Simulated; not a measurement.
# Formation energy and levels of the interstitial Cu_i (void) in MgF2 (P4_2/mnm)

Aim: at which Fermi levels does Cu_i (void) in MgF2 (P4_2/mnm) change its charge? The model is a cell of 72 host atoms with 1 Cu put in.

Program: an electronic-structure code. Level of theory: place-levels on PBEsol runs: charge-transition levels and formation energies with image-charge correction and potential alignment at the atomic sites; PAW set soft_1. Results are calculated unless marked as measured.

## Step 1: Set-up

The cell holds 73 atoms: 24 Mg, 48 F and 1 Cu. Its edges and angles: a = 9.279 Å, b = 9.279 Å, c = 9.191 Å, α = 90.0°, β = 90.0°, γ = 90.0°. It derives from MgF2 (space group P4_2/mnm). Nearest the centre at fractional (0.000, 0.250, 0.250): Cu73 at 0.00 Å, F6 at 1.84 Å, F45 at 1.84 Å, F40 at 1.84 Å, F11 at 1.84 Å, Mg26 at 2.44 Å, Mg8 at 2.44 Å, Mg37 at 2.44 Å.

As a file:

```xyz
73
Lattice="9.2787 0.0000 0.0000 0.0000 9.2787 0.0000 0.0000 0.0000 9.1909" Properties=species:S:1:pos:R:3 pbc="T T T"
Mg    2.3197    2.3197    1.5318
Mg    0.0000    0.0000    0.0000
F     3.2315    3.2315    0.0000
F     3.7276    0.9118    1.5318
F     1.4079    1.4079    0.0000
F     0.9118    3.7276    1.5318
Mg    2.3197    2.3197    4.5955
Mg    0.0000    0.0000    3.0636
F     3.2315    3.2315    3.0636
F     3.7276    0.9118    4.5955
F     1.4079    1.4079    3.0636
F     0.9118    3.7276    4.5955
Mg    2.3197    2.3197    7.6591
Mg    0.0000    0.0000    6.1273
F     3.2315    3.2315    6.1273
F     3.7276    0.9118    7.6591
F     1.4079    1.4079    6.1273
F     0.9118    3.7276    7.6591
Mg    2.3197    6.9591    1.5318
Mg    0.0000    4.6394    0.0000
F     3.2315    7.8709    0.0000
F     3.7276    5.5512    1.5318
F     1.4079    6.0472    0.0000
F     0.9118    8.3669    1.5318
Mg    2.3197    6.9591    4.5955
Mg    0.0000    4.6394    3.0636
F     3.2315    7.8709    3.0636
F     3.7276    5.5512    4.5955
F     1.4079    6.0472    3.0636
F     0.9118    8.3669    4.5955
Mg    2.3197    6.9591    7.6591
Mg    0.0000    4.6394    6.1273
F     3.2315    7.8709    6.1273
F     3.7276    5.5512    7.6591
F     1.4079    6.0472    6.1273
F     0.9118    8.3669    7.6591
Mg    6.9591    2.3197    1.5318
Mg    4.6394    0.0000    0.0000
F     7.8709    3.2315    0.0000
F     8.3669    0.9118    1.5318
F     6.0472    1.4079    0.0000
F     5.5512    3.7276    1.5318
Mg    6.9591    2.3197    4.5955
Mg    4.6394    0.0000    3.0636
F     7.8709    3.2315    3.0636
F     8.3669    0.9118    4.5955
F     6.0472    1.4079    3.0636
F     5.5512    3.7276    4.5955
Mg    6.9591    2.3197    7.6591
Mg    4.6394    0.0000    6.1273
F     7.8709    3.2315    6.1273
F     8.3669    0.9118    7.6591
F     6.0472    1.4079    6.1273
F     5.5512    3.7276    7.6591
Mg    6.9591    6.9591    1.5318
Mg    4.6394    4.6394    0.0000
F     7.8709    7.8709    0.0000
F     8.3669    5.5512    1.5318
F     6.0472    6.0472    0.0000
F     5.5512    8.3669    1.5318
Mg    6.9591    6.9591    4.5955
Mg    4.6394    4.6394    3.0636
F     7.8709    7.8709    3.0636
F     8.3669    5.5512    4.5955
F     6.0472    6.0472    3.0636
F     5.5512    8.3669    4.5955
Mg    6.9591    6.9591    7.6591
Mg    4.6394    4.6394    6.1273
F     7.8709    7.8709    6.1273
F     8.3669    5.5512    7.6591
F     6.0472    6.0472    6.1273
F     5.5512    8.3669    7.6591
Cu    0.0000    2.3197    2.2977
```

The host's dielectric constants go in as inputs: (2.03, 2.03, 2.06) for the electrons alone, (5.73, 5.73, 4.84) with the ions, from a response run on this crystal (DFPT, PBEsol) at that run's own cell.

The cell's shortest repeat is 9.2 Å.

## Step 2: What was run first

A transition level is the Fermi level at which two charge states cost the same, so each charge needs its own total energy, at its own relaxed structure.

Each atom starts 0.05 Å or so off its site in a random direction: a symmetric start keeps its symmetry, and would miss off-centre moves and Jahn–Teller distortions. Forces are taken at one point at (¼, ¼, ¼). The cell holds 1 electron fewer than the neutral one, with a uniform background that keeps it neutral on the whole.

The sampling was tested on the host first: at the k-points planned (1x1x1 shifted 0.25 0.25 0.25) its energy lies 0.000 eV an atom from the dense-mesh value, under the bound of 0.02 eV set for this test; that bounds the host's error, not the defect's.

One state's input; the others differ in charge, spin, start and seed, and in occupations where the table says so.

Contents of qp1.relax/input.yaml:

```yaml
crystal:
  lattice:
    - [4.63936861, 0.0, 0.0]
    - [0.0, 4.63936861, 0.0]
    - [0.0, 0.0, 3.06364118]
  atoms:
    - { symbol: Mg, position: [0.5, 0.5, 0.5] }
    - { symbol: Mg, position: [0.0, 0.0, 0.0] }
    - { symbol: F, position: [0.69653738, 0.69653738, 0.0] }
    - { symbol: F, position: [0.80346262, 0.19653738, 0.5] }
    - { symbol: F, position: [0.30346262, 0.30346262, 0.0] }
    - { symbol: F, position: [0.19653738, 0.80346262, 0.5] }
  supercell: [2, 2, 3]
  defects: [{ interstitial: { symbol: Cu, position: [0.0, 0.25, 0.25] } }]
total_charge: 1
basis:
  ecutwfc: 420
  xc_grid: 2
hamiltonian:
  xc: pbesol
  pseudopotentials: { kind: paw, paw: { folder: soft_1 }, xc_functional: pbe }
kpoints:
  mp_grid: { grid: [1, 1, 1], shift: [0.25, 0.25, 0.25] }
scf:
  occupations: { method: fixed }
  max_iter: 80
output:
  forces: true
  charged_corrections: { epsilon: [2.03, 2.03, 2.06], static_epsilon: [5.73, 5.73, 4.84] }
relax:
  f_tol: 0.02
  max_steps: 80
  random_displacement: { amplitude: 0.05, seed: 320 }
checkpoint:
  write: "../qp1.relax.run"
  compress: false
  write_wavefunctions: true
  write_every: 100000
```

Run with:

```console
$ dft run input.yaml --threads 4 --pin off --max-ram 7536MiB --backend cpu --events-out ev --progress --plain --runs-dir out
```

The relaxed structure is kept and the sampling changed to a 2×2×2 shifted mesh.

The run of this state that the levels use, under PBEsol:

Contents of qp1.point/input.yaml:

```yaml
crystal:
  checkpoint: "../qp1.relax.run"
  host: checkpoint
total_charge: 1
basis:
  ecutwfc: 420
  xc_grid: 2
hamiltonian:
  xc: pbesol
  pseudopotentials: { kind: paw, paw: { folder: soft_1 }, xc_functional: pbe }
kpoints:
  mp_grid: { grid: [2, 2, 2], shift: [0.5, 0.5, 0.5] }
scf:
  occupations: { method: fermi_dirac, width: 0.01 }
  max_iter: 80
output:
  forces: true
  eigenvalues: true
  charged_corrections:
    epsilon: [2.03, 2.03, 2.06]
    static_epsilon: [5.73, 5.73, 4.84]
    defect_position: [0.0, 0.25, 0.25]
  eigenstates: { localisation: true }
  populations: true
  band_densities: [{ bands: [v1, v1] }, { bands: [c1, c1] }]
  write_density: true
  write_potential: true
  volumetric_format: npy
  elf: true
checkpoint:
  read: "../qp1.relax.run"
  write: "../qp1.point.run"
  compress: false
  write_wavefunctions: false
  write_every: 100000
```

Relaxations under PBEsol at one point at (¼, ¼, ¼); times on 4 threads of Arm Neoverse V1, shared host:

| charge | moment (μB) | occupations | outcome | steps | largest displacement against the far atoms (Å) | time |
| --- | --- | --- | --- | --- | --- | --- |
| 0 | 1 | fixed | converged | 6 | 0.35 | 3.5 min |
| +1 | 0 | fixed | converged | 8 | 0.76 | 2.4 min |
| +2 | 1 | fixed | converged | 8 | 0.76 | 5.9 min |

Single points under PBEsol at a 2×2×2 shifted mesh; times on 4 threads of Arm Neoverse V1, shared host:

| charge | moment (μB) | occupations | outcome | time |
| --- | --- | --- | --- | --- |
| 0 | 1 | fermi-dirac | converged | 4 min |
| +1 | 0 | fermi-dirac | converged | 1.8 min |
| +2 | 1 | fermi-dirac | converged | 3.6 min |

Distances (Å) from Cu73 to the nearest atoms after relaxation with PBEsol:

| charge | moment (μB) | 1. | 2. | 3. | 4. | 5. | 6. |
| --- | --- | --- | --- | --- | --- | --- | --- |
| 0 | 1 | F 2.18 | F 2.18 | F 2.19 | F 2.19 | Mg 2.59 | Mg 2.59 |
| +1 | 0 | F 1.89 | F 1.89 | F 2.30 | F 2.30 | F 2.30 | F 2.30 |
| +2 | 1 | F 1.84 | F 1.84 | F 2.09 | F 2.09 | F 2.09 | F 2.09 |

## Step 3: Levels against the band edges, PBEsol

A charged cell interacts with its images and the background, and its potential has another zero than the host's. place-levels removes the first by a point-charge model, screened by the static dielectric constant since the ions have relaxed around the charge, and the second by comparing potentials at atoms far from the defect.

The host is a run of the defect-free crystal in the same cutoffs, grids and k-points, so that basis and sampling errors cancel in part in the differences. Its band edges come from a run of the primitive cell that searches the zone for them. The host is run in a cell of 18 atoms on a matching mesh. Chemical potentials are energies per atom of Cu (fcc), run with the same functional and cutoff.

Contents of levels.point.yaml:

```yaml
host:
  run: host.point.run
  levels_from: { run: edges.point.run }
states: [q0_M1.point.run, qp1.point.run, qp2_M1.point.run]
geometry_from:
  q0_M1.point.run: q0_M1.relax.run
  qp1.point.run: qp1.relax.run
  qp2_M1.point.run: qp2_M1.relax.run
  host.point.run: host.relax.run
chemical_potentials:
  Cu:
    energy: -6588.779744
    dataset: "<sha256 of the dataset>"
epsilon: [2.03, 2.03, 2.06]
static_epsilon: [5.73, 5.73, 4.84]
vertical:
  - { from: qp1.point.run, to: qp1.point_neutral.run }
  - { from: qp2_M1.point.run, to: qp2_M1.point_neutral.run }
```

Run with:

```console
$ dft place-levels levels.point.yaml -- --threads 4 --pin off --max-ram 7536MiB
```

Numbers of over 12 decimals in the logs are rounded to 6 here.

The program printed:

```text
[... repeated set-up lines and file paths are left out, and long positions are rounded to six places ...]
(+2/+1) 1.600 eV above the valence edge, 5.287 eV under the conduction edge
(+1/0) 5.834 eV above the valence edge, 1.053 eV under the conduction edge
formation energy of charge +2: -1.533 eV with the Fermi level at the valence edge
formation energy of charge +1: +0.067 eV with the Fermi level at the valence edge
formation energy of charge 0: +5.902 eV with the Fermi level at the valence edge
vertical +1 to 0: no energy, since no alignment is typed
  the change from vertical[0].from (qp1.point.run) to vertical[0].to (qp1.point_neutral.run): by its potential at epsilon [2.03, 2.03, 2.06] it stands at 0.000 0.250 0.332, with an rms radius of about 3.7 Å (2.2 2.2 2.1 Å across the planes of the cell's [...]
vertical +2 to 0: no energy, since no alignment is typed
  the change from vertical[1].from (qp2_M1.point.run) to vertical[1].to (qp2_M1.point_neutral.run): by its potential at epsilon [2.03, 2.03, 2.06] it stands at 1.000 0.249 0.332, with an rms radius of about 3.4 Å (1.9 2.0 1.9 Å across the planes of the cell's [...]
  edges by pbesol of host.levels_from (edges.point.run), its mesh sampled to repeats of 27.57 Å (the valence edge +0.099 eV and the conduction edge -0.585 eV from those of the host's own run), gap 6.887 eV; the host is sampled to repeats of 26.12 Å
  the defect's cells are sampled to repeats of 26.12 Å, like sampling
  charge +2: -91025.4948 eV with its correction of +2.179 eV, at epsilon [5.73, 5.73, 4.84], aligned at sites: +0.2758 eV, mean over 36 atomic sites at or beyond 4.60 Å from the defect at [0.0000, 0.2500, 0.2500], with -0.000000 for the charge's moments and [...]
  charge +1: -91021.6896 eV with its correction of +0.696 eV, at epsilon [5.73, 5.73, 4.84], aligned at sites: +0.2892 eV, mean over 36 atomic sites at or beyond 4.60 Å from the defect at [0.0000, 0.2500, 0.2500], with -0.000000 for the charge's moments and [...]
  charge 0: +0.000 eV for its dipole among its images, +0.000 omitted
  of states[2] (qp2_M1.point.run): it parts from the run at its places by a charge that spreads by about 2 Å along one vector (1.6 Å or more is wide), by its potential at epsilon [2.03, 2.03, 2.06], taken for that of held ions (one typed too small widens it), [...]
  of states[1] (qp1.point.run): it parts from the run at its places by a charge that spreads by about 2.2 Å along one vector (1.6 Å or more is wide), by its potential at epsilon [2.03, 2.03, 2.06], taken for that of held ions (one typed too small widens it), [...]
  of states[0] (q0_M1.point.run): its displacements don't fall off away from the defect: farther atoms stand 0.03 Å off the host's places. [...]
  of vertical[0].from (qp1.point.run): its displacements don't fall off away from the defect: farther atoms stand 0.03 Å off the host's places. [...]
  of vertical[0].to (qp1.point_neutral.run): its displacements don't fall off away from the defect: farther atoms stand 0.03 Å off the host's places. [...]
  of vertical[1].from (qp2_M1.point.run): its displacements don't fall off away from the defect: farther atoms stand 0.055 Å off the host's places. [...]
  of vertical[1].to (qp2_M1.point_neutral.run): its displacements don't fall off away from the defect: farther atoms stand 0.055 Å off the host's places. [...]
```

It took 0.39 s on 4 threads of Arm Neoverse V1, shared host.

Levels between the charges placed, in eV above the valence top:

|  | gap (eV) | (+2/+1) | (+1/0) |
| --- | --- | --- | --- |
| PBEsol | 6.89 | 1.60 | 5.83 |

Corrections by state:

| charge | moment (μB) | image terms and alignment (eV) | band filling (eV) | ε used | over the lowest of its charge, as the program ranks them, band filling apart (eV) |
| --- | --- | --- | --- | --- | --- |
| +2 | 1.0 | 2.179 | - | principal values (4.84, 5.73, 5.73) | 0.000 |
| +1 | 0.0 | 0.696 | - | principal values (4.84, 5.73, 5.73) | 0.000 |
| 0 | 1.0 | 0.000 | - | - | 0.000 |

The charged structures listed were also run neutral, and place-levels reads from each pair, by the potential or the spins, how wide the charge is by which they differ; that can be the carrier of either run.

| charge | rms radius (Å) | spread where it is widest against the cell (Å) | wide from (Å) | reading |
| --- | --- | --- | --- | --- |
| +2 | 3.4 | 2.00 | 1.61 | wide |
| +1 | 3.7 | 2.16 | 1.61 | wide |

The neutral runs of these pairs need not share the spin of the lowest neutral state, and very wide values only mean spread over the cell.

From the program's caveats on the states, each cut to its opening words:

- charge +2 (1 μB): it parts from the run at its places by a charge that spreads by about 2 Å along one vector (1.6 Å or more is wide), by its potential at epsilon [2.03, 2.03, [...]
- charge +2 (1 μB): its displacements don't fall off away from the defect: farther atoms stand 0.055 Å off the host's places
- charge +2 (1 μB), 0 (1 μB): flagged: stability check not made
- charge +1: it parts from the run at its places by a charge that spreads by about 2.2 Å along one vector (1.6 Å or more is wide), by its potential at epsilon [2.03, 2.03, [...]
- charge +1, 0 (1 μB): its displacements don't fall off away from the defect: farther atoms stand 0.03 Å off the host's places

The host's formation energy from the elements is -3.531 eV per atom; it sets how far the chemical potentials can move.

Limit set by the element alone; other compounds of these elements are not counted. Chemical potentials from the elements' reference states: F 0.00 eV, Mg -10.59 eV, Cu 0.00 eV. Formation energies (F-rich), with the Fermi level at the valence top and at the conduction bottom (gap 6.89 eV):

| charge | at valence top (eV) | at conduction bottom (eV) | correction included (eV) |
| --- | --- | --- | --- |
| +2 | -1.53 | 12.24 | 2.18 |
| +1 | 0.07 | 6.95 | 0.70 |
| 0 | 5.90 | 5.90 | 0.00 |

Fermi level (eV), lowest formation energy (eV) and a bar from the least value:
```
     0.00      -1.53 
     0.63      -0.28 #####
     1.25       0.97 ##########
     1.88       1.94 ##############
     2.50       2.57 #################
     3.13       3.20 ###################
     3.76       3.83 ######################
     4.38       4.45 ########################
     5.01       5.08 ###########################
     5.64       5.70 #############################
     6.26       5.90 ##############################
     6.89       5.90 ##############################
```

Limit set by the element alone; other compounds of these elements are not counted. Chemical potentials from the elements' reference states: Mg 0.00 eV, F -5.30 eV, Cu 0.00 eV. Formation energy by charge state (Mg-rich; gap 6.89 eV):

| charge | at valence top (eV) | at conduction bottom (eV) | correction included (eV) |
| --- | --- | --- | --- |
| +2 | -1.53 | 12.24 | 2.18 |
| +1 | 0.07 | 6.95 | 0.70 |
| 0 | 5.90 | 5.90 | 0.00 |

(Fermi level (eV), lowest formation energy (eV)): (0.00, -1.53), (0.63, -0.28), (1.25, 0.97), (1.88, 1.94), (2.50, 2.57), (3.13, 3.20), (3.76, 3.83), (4.38, 4.45), (5.01, 5.08), (5.64, 5.70), (6.26, 5.90), (6.89, 5.90)

## Step 4: Effect of the sampling

The relaxations' own energies give the levels at their sampling, for comparison.

Contents of levels.relax_mesh.yaml:

```yaml
host:
  run: host.relax.run
  levels_from: { run: edges.relax.run }
states: [q0_M1.relax.run, qp1.relax.run, qp2_M1.relax.run]
chemical_potentials:
  Cu:
    energy: -6588.779744
    dataset: "<sha256 of the dataset>"
```

Run with:

```console
$ dft place-levels levels.relax_mesh.yaml -- --threads 4 --pin off --max-ram 7536MiB
```

The program printed:

```text
(+2/+1) 1.600 eV above the valence edge, 5.287 eV under the conduction edge
(+1/0) 5.834 eV above the valence edge, 1.053 eV under the conduction edge
formation energy of charge +2: -1.533 eV with the Fermi level at the valence edge
formation energy of charge +1: +0.068 eV with the Fermi level at the valence edge
formation energy of charge 0: +5.902 eV with the Fermi level at the valence edge
  edges by pbesol of host.levels_from (edges.relax.run), its mesh sampled to repeats of 27.57 Å (the valence edge +0.099 eV and the conduction edge -0.585 eV from those of the host's own run), gap 6.887 eV; the host is sampled to repeats of 13.06 Å
[... the lines on each state left out ...]
```

The job ended after 0.14 s (4 threads).

Levels between neighbouring charges, in eV above the valence top:

|  | gap (eV) | (+2/+1) | (+1/0) |
| --- | --- | --- | --- |
| one point at (¼, ¼, ¼) | 6.89 | 1.60 | 5.83 |
| a 2×2×2 shifted mesh | 6.89 | 1.60 | 5.83 |

Going from one point at (¼, ¼, ¼) to a 2×2×2 shifted mesh moves the levels that carry no band-filling term by up to 0.00 eV and formation energies against the elements by up to 0.00 eV.

## Step 5: Outcome

* gap of the host: 6.89 eV (PBEsol)
* level (plus 2/plus 1): 1.60 eV above the valence top
* level (plus 1/0): 5.83 eV above the valence top
* lowest of the charges placed, just above the valence top (0.02 eV): +2
* lowest of the charges placed, just below the conduction bottom (0.02 eV): 0
* lowest formation energy at mid-gap of the charges run, F-rich: 3.51 eV
* lowest formation energy at mid-gap of the charges run, Mg-rich: 3.51 eV

What this shows: Of the charges placed (0, +1 and +2), the lowest changes at 1.60 eV (+2/+1) and 5.83 eV (+1/0) above the valence top, in a gap of 6.89 eV. Charges above +2 and below 0 were not placed, so these runs say nothing of levels that involve them. States placed: +2 at 1 μB; +1 at 0 μB; 0 at 1 μB. Other spin states or structures, where not listed, weren't placed. Corrections reach 2.2 eV, so the cell is small for these charges and their levels are rough. Cu is taken at its element; compounds, which aren't counted here, bound the chemical potentials and would shift these formation energies. Going from one point at (¼, ¼, ¼) to a 2×2×2 shifted mesh moves the levels that carry no band-filling term by up to 0.00 eV and formation energies against the elements by up to 0.00 eV. Keep in mind: PBEsol makes the gap too small and tends to spread out bound carriers; where a gas molecule sets a chemical potential or the host's formation energy, its binding is uncorrected.

[Logs are printed without paths, hosts, clocks, repeated set-up lines and the standing remarks that a program may print on its own settings, such as how far it seeks lower states.]

[Hosts, paths, dates, database ids (printed as entryN), source tags and the programs' standing remarks are cut or masked in the printed files.]

[Where a table of states has a column of steps, it counts the stored structures, which are thinned; the runs took as many ionic steps or more.]

[A defect's name tells the site on which it was built; relaxed atoms can leave that site.]

[For some hosts the program warned that the k-mesh of the response run may be too coarse for force constants and the static dielectric constant; such warnings are not shown here.]
